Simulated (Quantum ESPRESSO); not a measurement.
# The (001) face of SnS2 (6-atom slab): surface electronic structure, part 8 of 8

Aim: the bands that angle-resolved photoemission would see on the (001) face of SnS2 (6-atom slab), and the vacuum level.

Quantum ESPRESSO 7.5; DFT, PBE, plane waves, ultrasoft GBRV pseudopotentials, scalar-relativistic (the session's first sound run).

So far. Step 2 (The crystal that the slab is cut from: self-consistent …): The run ends at a pressure of 4.26 GPa, with forces up to 0.25 eV/Å.

## 11. With spin–orbit coupling

Level of this step: DFT, PBE, plane waves, norm-conserving PseudoDojo pseudopotentials, with spin-orbit coupling (Quantum ESPRESSO).

The bands are solved at chosen points on the fixed potential.

Input file bands.in:

```
&control
  calculation = 'bands'
  prefix = 'pes'
  outdir = './tmp'
  pseudo_dir = './pp'
  verbosity = 'high'
/
&system
  ibrav = 0
  nat = 6
  ntyp = 2
  ecutwfc = 72.0
  ecutrho = 288.0
  occupations = 'smearing'
  nbnd = 70
  smearing = 'fd'
  degauss = 0.00147
  noncolin = .true.
  lspinorb = .true.
/
&electrons
  conv_thr = 3.6e-08
  mixing_beta = 0.3
  electron_maxstep = 120
  mixing_mode = 'local-TF'
  diago_full_acc = .true.
/
ATOMIC_SPECIES
S 32.0600 S.upf
Sn 118.7100 Sn.upf
CELL_PARAMETERS angstrom
 3.638999790 0.000000000 0.000000000
 -1.819499890 3.151464790 0.000000000
 0.000000000 0.000000000 21.801997360
ATOMIC_POSITIONS crystal
S 0.666666670 0.333333330 0.705063290
Sn 0.000000000 0.000000000 0.636264570
S 0.333333330 0.666666670 0.567287400
S 0.666666670 0.333333330 0.432712600
Sn 0.000000000 0.000000000 0.363735430
S 0.333333330 0.666666670 0.294936710
K_POINTS crystal
61
 0.33333333 0.33333333 0.00000000 1
 0.31666667 0.31666667 0.00000000 1
 0.30000000 0.30000000 0.00000000 1
 0.28333333 0.28333333 0.00000000 1
 0.26666667 0.26666667 0.00000000 1
 0.25000000 0.25000000 0.00000000 1
 ! [... 53 more points ...]
 0.34166667 0.31666667 0.00000000 1
 0.33333333 0.33333333 0.00000000 1
```

Command:

```console
$ OMP_NUM_THREADS=1 mpirun -n 4 pw.x -nk 4 -in bands.in > bands.out
```

What it wrote:

```text
[banner, memory and clock lines left out]
Program PWSCF v.7.5 starts

          URL

     Atomic positions and unit cell read from directory:
     ./tmp/pes.save/

     Message from routine setup:
     using ibrav=0 with symmetry is DISCOURAGED, use correct ibrav instead

     G-vector sticks info

     bravais-lattice index     =            0
     lattice parameter (alat)  =       6.8767  a.u.
     unit-cell volume          =    1687.2808 (a.u.)^3
     number of atoms/cell      =            6
     number of atomic types    =            2
     number of electrons       =        52.00
     number of Kohn-Sham states=           70
     kinetic-energy cutoff     =      72.0000  Ry
     charge density cutoff     =     288.0000  Ry
     Exchange-correlation= PBE
                           (   1   4   3   4   0   0   0)
     Non magnetic calculation with spin-orbit

     celldm(1)=   6.876713  celldm(2)=   0.000000  celldm(3)=   0.000000
     celldm(4)=   0.000000  celldm(5)=   0.000000  celldm(6)=   0.000000

     crystal axes: (cart. coord. in units of alat)
               a(1) = (   1.000000   0.000000   0.000000 )
               a(2) = (  -0.500000   0.866025   0.000000 )
               a(3) = (   0.000000   0.000000   5.991206 )

     reciprocal axes: (cart. coord. in units 2 pi/alat)
               b(1) = (  1.000000  0.577351 -0.000000 )
               b(2) = (  0.000000  1.154701  0.000000 )
               b(3) = (  0.000000 -0.000000  0.166911 )

     PseudoPot. # 1 for S  read from file:
     ./pp/S.upf
     Pseudo is Norm-conserving + core correction, Zval =  6.0
     Generated using ONCVPSP code by D. R. Hamann
     Using radial grid of 1146 points, 10 beta functions with:
                l(1) =   0
                l(2) =   0
                l(3) =   1
                l(4) =   1
                l(5) =   1
                l(6) =   1
                l(7) =   2
                l(8) =   2
                l(9) =   2
               l(10) =   2

     PseudoPot. # 2 for Sn read from file:
     ./pp/Sn.upf
     Pseudo is Norm-conserving + core correction, Zval = 14.0
     Generated using ONCVPSP code by D. R. Hamann
     Using radial grid of 1668 points, 10 beta functions with:
                l(1) =   0
                l(2) =   0
                l(3) =   1
                l(4) =   1
                l(5) =   1
                l(6) =   1
                l(7) =   2
                l(8) =   2
                l(9) =   2
               l(10) =   2

     atomic species   valence    mass     pseudopotential
     S                 6.00    32.06000     S ( 1.00)
     Sn               14.00   118.71000     Sn( 1.00)

     12 Sym. Ops., with inversion, found

                                    s                        frac. trans.

      isym =  1     identity

 cryst.   s( 1) = (     1          0          0      )
                  (     0          1          0      )
                  (     0          0          1      )

 cart.    s( 1) = (  1.0000000 -0.0000000  0.0000000 )
                  (  0.0000000  1.0000000  0.0000000 )
                  (  0.0000000  0.0000000  1.0000000 )

      isym =  2     180 deg rotation - cart. axis [1,0,0]

 cryst.   s( 2) = (     1          0          0      )
                  (    -1         -1          0      )
                  (     0          0         -1      )

 cart.    s( 2) = (  1.0000000 -0.0000000  0.0000000 )
                  (  0.0000000 -1.0000000  0.0000000 )
                  (  0.0000000  0.0000000 -1.0000000 )

      isym =  3     120 deg rotation - cryst. axis [0,0,1]

 cryst.   s( 3) = (     0          1          0      )
                  (    -1         -1          0      )
                  (     0          0          1      )

 cart.    s( 3) = ( -0.5000000 -0.8660258  0.0000000 )
                  (  0.8660250 -0.5000000  0.0000000 )
                  (  0.0000000  0.0000000  1.0000000 )

      isym =  4     120 deg rotation - cryst. axis [0,0,-1]

 cryst.   s( 4) = (    -1         -1          0      )
                  (     1          0          0      )
                  (     0          0          1      )

 cart.    s( 4) = ( -0.5000000  0.8660258  0.0000000 )
                  ( -0.8660250 -0.5000000  0.0000000 )
                  (  0.0000000  0.0000000  1.0000000 )

      isym =  5     180 deg rotation - cryst. axis [0,1,0]

 cryst.   s( 5) = (    -1         -1          0      )
[...]
cart.    s( 5) = ( -0.5000000 -0.8660258  0.0000000 )
[...]
isym =  6     180 deg rotation - cryst. axis [1,1,0]

 cryst.   s( 6) = (     0          1          0      )
[...]
cart.    s( 6) = ( -0.5000000  0.8660258  0.0000000 )
[...]
isym =  7     inversion

 cryst.   s( 7) = (    -1          0          0      )
[...]
cart.    s( 7) = ( -1.0000000  0.0000000  0.0000000 )
[...]
isym =  8     inv. 180 deg rotation - cart. axis [1,0,0]

 cryst.   s( 8) = (    -1          0          0      )
[...]
cart.    s( 8) = ( -1.0000000  0.0000000  0.0000000 )
[...]
isym =  9     inv. 120 deg rotation - cryst. axis [0,0,1]

 cryst.   s( 9) = (     0         -1          0      )
[...]
cart.    s( 9) = (  0.5000000  0.8660258  0.0000000 )
[...]
isym = 10     inv. 120 deg rotation - cryst. axis [0,0,-1]

 cryst.   s(10) = (     1          1          0      )
[...]
cart.    s(10) = (  0.5000000 -0.8660258  0.0000000 )
[...]
isym = 11     inv. 180 deg rotation - cryst. axis [0,1,0]

 cryst.   s(11) = (     1          1          0      )
                  (     0         -1          0      )
                  (     0          0          1      )

 cart.    s(11) = (  0.5000000  0.8660258  0.0000000 )
                  (  0.8660250 -0.5000000  0.0000000 )
                  (  0.0000000  0.0000000  1.0000000 )

      isym = 12     inv. 180 deg rotation - cryst. axis [1,1,0]

 cryst.   s(12) = (     0         -1          0      )
                  (    -1          0          0      )
                  (     0          0          1      )

 cart.    s(12) = (  0.5000000 -0.8660258  0.0000000 )
                  ( -0.8660250 -0.5000000  0.0000000 )
                  (  0.0000000  0.0000000  1.0000000 )

   Cartesian axes

     site n.     atom                  positions (alat units)
         1        S      tau(   1) = (   0.5000000   0.2886750   4.2241794  )
         2        Sn     tau(   2) = (   0.0000000   0.0000000   3.8119921  )
         3        S      tau(   3) = (  -0.0000000   0.5773500   3.3987357  )
[...]
k(   15) = (   0.1000000   0.1732052   0.0000000), wk =   0.0163934
        k(   16) = (   0.0833333   0.1443376   0.0000000), wk =   0.0163934
[...]
cryst. coord.
[...]
k(   54) = (   0.3916667   0.2166667   0.0000000), wk =   0.0163934
        k(   55) = (   0.3833333   0.2333333   0.0000000), wk =   0.0163934
        k(   56) = (   0.3750000   0.2500000   0.0000000), wk =   0.0163934
        k(   57) = (   0.3666667   0.2666667   0.0000000), wk =   0.0163934
        k(   58) = (   0.3583333   0.2833333   0.0000000), wk =   0.0163934
        k(   59) = (   0.3500000   0.3000000   0.0000000), wk =   0.0163934
        k(   60) = (   0.3416667   0.3166667   0.0000000), wk =   0.0163934
        k(   61) = (   0.3333333   0.3333333   0.0000000), wk =   0.0163934

     Dense  grid:   139213 G-vectors     FFT dimensions: (  40,  40, 225)

     Dynamical RAM for                 wfc:      37.19 MB

     Dynamical RAM for     wfc (w. buffer):      37.19 MB

     Dynamical RAM for           str. fact:       4.25 MB

     Dynamical RAM for           local pot:       0.00 MB

     Dynamical RAM for          nlocal pot:      54.18 MB

     Dynamical RAM for                qrad:       7.14 MB

     Dynamical RAM for          rho,v,vnew:      58.45 MB

     Dynamical RAM for           G-vectors:       9.03 MB

     Dynamical RAM for          h,s,v(r/c):       0.90 MB

     Dynamical RAM for          <psi|beta>:       0.44 MB

     Dynamical RAM for                 psi:      74.37 MB

     Dynamical RAM for                hpsi:      74.37 MB

     Dynamical RAM for      wfcinit/wfcrot:      55.89 MB

     The potential is recalculated from file :
     ./tmp/pes.save/charge-density

     Starting wfcs are   68 randomized atomic wfcs +    2 random wfcs

     Band Structure Calculation
     Davidson diagonalization with overlap

     Computing kpt #:     1  of    16 on this pool

     Computing kpt #:     2  of    16 on this pool

     Computing kpt #:     3  of    16 on this pool

     Computing kpt #:     4  of    16 on this pool

     Computing kpt #:     5  of    16 on this pool

     Computing kpt #:     6  of    16 on this pool

     Computing kpt #:     7  of    16 on this pool

     Computing kpt #:     8  of    16 on this pool

     Computing kpt #:     9  of    16 on this pool
     c_bands:  1 eigenvalues not converged

     Computing kpt #:    10  of    16 on this pool

     Computing kpt #:    11  of    16 on this pool

     Computing kpt #:    12  of    16 on this pool

     Computing kpt #:    13  of    16 on this pool

     Computing kpt #:    14  of    16 on this pool

     Computing kpt #:    15  of    16 on this pool

     Computing kpt #:    16  of    16 on this pool

     ethr =  6.92E-11,  avg # of iterations = 57.4

     End of band structure calculation

          k = 0.3333 0.5774 0.0000 ( 17379 PWs)   bands (ev):

   -20.9073 -20.9073 -20.9071 -20.9071 -20.8950 -20.8950 -20.8950 -20.8950
   -19.8906 -19.8906 -19.8904 -19.8904 -19.8830 -19.8830 -19.8827 -19.8827
   -19.8265 -19.8265 -19.8265 -19.8265 -10.6634 -10.6634 -10.6462 -10.6462
   -10.6451 -10.6451 -10.6277 -10.6277  -6.4226  -6.4226  -6.3831  -6.3831
    -3.3163  -3.3163  -3.2277  -3.2277  -3.0607  -3.0607  -2.9629  -2.9629
    -2.8176  -2.8176  -2.6276  -2.6276  -0.5343  -0.5343  -0.5284  -0.5284
    -0.0099  -0.0099   0.0018   0.0018   2.7841   2.7841   3.2942   3.2942
     6.0168   6.0168   6.2208   6.2208   6.7772   6.7772   6.9851   6.9851
     7.8013   7.8013   8.1691   8.1691   8.8329   8.8329

          k = 0.3167 0.5485 0.0000 ( 17325 PWs)   bands (ev):

   -20.9076 -20.9076 -20.9074 -20.9074 -20.8948 -20.8948 -20.8947 -20.8947
   -19.8922 -19.8922 -19.8920 -19.8920 -19.8814 -19.8814 -19.8812 -19.8812
   -19.8265 -19.8265 -19.8264 -19.8264 -10.7347 -10.7347 -10.7133 -10.7133
   -10.5856 -10.5856 -10.5832 -10.5832  -6.4085  -6.4085  -6.3715  -6.3715
    -3.3451  -3.3451  -3.2306  -3.2306  -3.0943  -3.0943  -2.9696  -2.9696
    -2.7446  -2.7446  -2.5472  -2.5472  -0.6217  -0.6217  -0.4416  -0.4416
    -0.0591  -0.0591   0.0480   0.0480   2.7916   2.7916   3.2873   3.2873
     6.0019   6.0019   6.2349   6.2349   6.7581   6.7581   6.9895   6.9895
     7.7853   7.7853   8.1268   8.1268   8.7574   8.7574

          k = 0.3000 0.5196 0.0000 ( 17341 PWs)   bands (ev):

[...]
7.7429   7.7429   8.0246   8.0246   8.6188   8.6188

          k = 0.2833 0.4907 0.0000 ( 17351 PWs)   bands (ev):

[...]
7.6773   7.6773   7.8943   7.8943   8.4799   8.4799

          k = 0.2667 0.4619 0.0000 ( 17369 PWs)   bands (ev):

[...]
7.5913   7.5913   7.7565   7.7565   8.3623   8.3623

          k = 0.2500 0.4330 0.0000 ( 17385 PWs)   bands (ev):

[...]
7.4893   7.4893   7.6223   7.6223   8.2739   8.2739

          k = 0.2333 0.4041 0.0000 ( 17395 PWs)   bands (ev):

[...]
7.3759   7.3759   7.4983   7.4983   8.2117   8.2117

          k = 0.2167 0.3753 0.0000 ( 17403 PWs)   bands (ev):

[...]
7.2531   7.2531   7.3918   7.3918   8.1279   8.1279

          k = 0.2000 0.3464 0.0000 ( 17405 PWs)   bands (ev):

[...]
7.1224   7.1224   7.3106   7.3106   7.9744   7.9744

          k = 0.1833 0.3175 0.0000 ( 17417 PWs)   bands (ev):

[...]
6.9932   6.9932   7.2485   7.2485   7.8804   7.8804

          k = 0.1667 0.2887 0.0000 ( 17427 PWs)   bands (ev):

[...]
6.8871   6.8871   7.1837   7.1837   7.8419   7.8419

          k = 0.1500 0.2598 0.0000 ( 17425 PWs)   bands (ev):

[...]
6.8217   6.8217   7.0994   7.0994   7.7927   7.7927

          k = 0.1333 0.2309 0.0000 ( 17423 PWs)   bands (ev):

[...]
6.7851   6.7851   6.9916   6.9916   7.6256   7.6256

          k = 0.1167 0.2021 0.0000 ( 17437 PWs)   bands (ev):

[...]
6.7358   6.7358   6.8653   6.8653   7.4294   7.4294

          k = 0.1000 0.1732 0.0000 ( 17425 PWs)   bands (ev):

[...]
6.6373   6.6373   6.7247   6.7247   7.2460   7.2460

          k = 0.0833 0.1443 0.0000 ( 17431 PWs)   bands (ev):

[...]
6.5011   6.5011   6.5640   6.5640   7.0970   7.0970

[...]
6.8663   6.8663   6.9007   6.9007   7.1799   7.1799

          k = 0.4583 0.3608 0.0000 ( 17412 PWs)   bands (ev):

[...]
6.8830   6.8830   6.9201   6.9201   7.1793   7.1793

          k = 0.4500 0.3753 0.0000 ( 17404 PWs)   bands (ev):

[...]
6.8509   6.8509   6.9714   6.9714   7.2142   7.2142

          k = 0.4417 0.3897 0.0000 ( 17412 PWs)   bands (ev):

[...]
6.8052   6.8052   7.0346   7.0346   7.2764   7.2764

          k = 0.4333 0.4041 0.0000 ( 17396 PWs)   bands (ev):

[...]
6.8019   6.8019   7.1097   7.1097   7.3453   7.3453

          k = 0.4250 0.4186 0.0000 ( 17398 PWs)   bands (ev):

[...]
6.8900   6.8900   7.1984   7.1984   7.4049   7.4049

          k = 0.4167 0.4330 0.0000 ( 17410 PWs)   bands (ev):

[...]
7.0158   7.0158   7.3027   7.3027   7.4605   7.4605

          k = 0.4083 0.4474 0.0000 ( 17392 PWs)   bands (ev):

   -20.9123 -20.9123 -20.9122 -20.9122 -20.8913 -20.8913 -20.8912 -20.8912
   -19.9047 -19.9047 -19.9046 -19.9046 -19.8699 -19.8699 -19.8698 -19.8698
   -19.8238 -19.8238 -19.8238 -19.8238 -10.9816 -10.9816 -10.9387 -10.9387
   -10.5651 -10.5651 -10.5394 -10.5394  -6.3002  -6.3002  -6.2856  -6.2856
    -3.7449  -3.7449  -3.5151  -3.5151  -2.7732  -2.7732  -2.6164  -2.6164
    -1.9993  -1.9993  -1.9949  -1.9949  -0.5475  -0.5475  -0.3442  -0.3442
    -0.1094  -0.1094   0.1061   0.1061   2.7492   2.7492   2.9181   2.9181
     5.9697   5.9697   6.2364   6.2364   6.5433   6.5433   6.7291   6.7291
     7.1571   7.1571   7.4247   7.4247   7.5237   7.5237

          k = 0.4000 0.4619 0.0000 ( 17382 PWs)   bands (ev):

[... further rows ...]
```

Elapsed: 7.9 min, on 4 MPI ranks of Intel Xeon 6975P-C (Granite Rapids), shared host; 32 min of CPU time.

Numbers from this step:

```yaml
gap_on_the_path: 1.435 eV
least_direct_gap_on_the_path: 1.697 eV
valence_top_on_path: 0.0048 eV
```

The electronic bands at the labelled points (eV, zero at the valence-band maximum; v1 is the highest filled band, c1 the lowest empty one):

```csv
point,v4,v3,v2,v1,c1,c2,c3,c4
K,-0.55,-0.55,-0.54,-0.54,2.25,2.25,2.76,2.76
halfway,-0.54,-0.54,-0.17,-0.17,2.82,2.82,2.82,2.82
Γ,-0.11,-0.11,-0.07,-0.07,2.23,2.23,2.86,2.86
halfway,-0.20,-0.20,-0.06,-0.06,2.39,2.39,2.68,2.68
M,-0.43,-0.43,-0.26,-0.26,1.44,1.44,1.61,1.61
halfway,-0.64,-0.64,-0.43,-0.43,2.17,2.17,2.28,2.28
K,-0.55,-0.55,-0.54,-0.54,2.25,2.25,2.76,2.76
```

On this path the gap is indirect, 1.43 eV, with the valence top between Γ and M and the conduction bottom at M. The least direct gap is 1.70 eV.

## 12. What came out

| Item | Value |
| --- | --- |
| ionisation potential | 6.66 eV |
| electron affinity (Kohn–Sham) | 5.22 eV |

What this shows: The valence top of the (001) face of SnS2 (6-atom slab) lies 6.66 eV below the vacuum and the lowest empty level 5.22 eV without spin–orbit coupling (6.65 and 5.21 eV with it). The gap on the path is indirect, from a point between Γ and M to M; with spin–orbit coupling it is indirect, from a point between Γ and M to M, 1.43 eV. No level with weight over 0.3 between −3.0 and 3.0 eV at the labelled points has over 36 % of its weight in the top region and under 6 % in the middle, the test used here for a surface state; levels near these limits can still be surface states of a thicker slab. The slab's own atoms span 8.9 Å, so bulk bands appear as a few quantum-well levels, and states of the two faces can mix. The affinity uses the Kohn–Sham gap, which is too small, so the true affinity is lower and the true ionisation potential usually higher.

[Logs are printed without paths, hosts, clocks, repeated set-up lines and the standing remarks that a program may print on its own settings, such as how far it seeks lower states.]

[Hosts, paths, dates, database ids (printed as entryN), source tags and the programs' standing remarks are cut or masked in the printed files.]

[Maps of the electrostatic potential energy from the unnamed code leave out the sawtooth potential of an applied field or a dipole correction, so their vacuum need not be flat; work functions include it.]
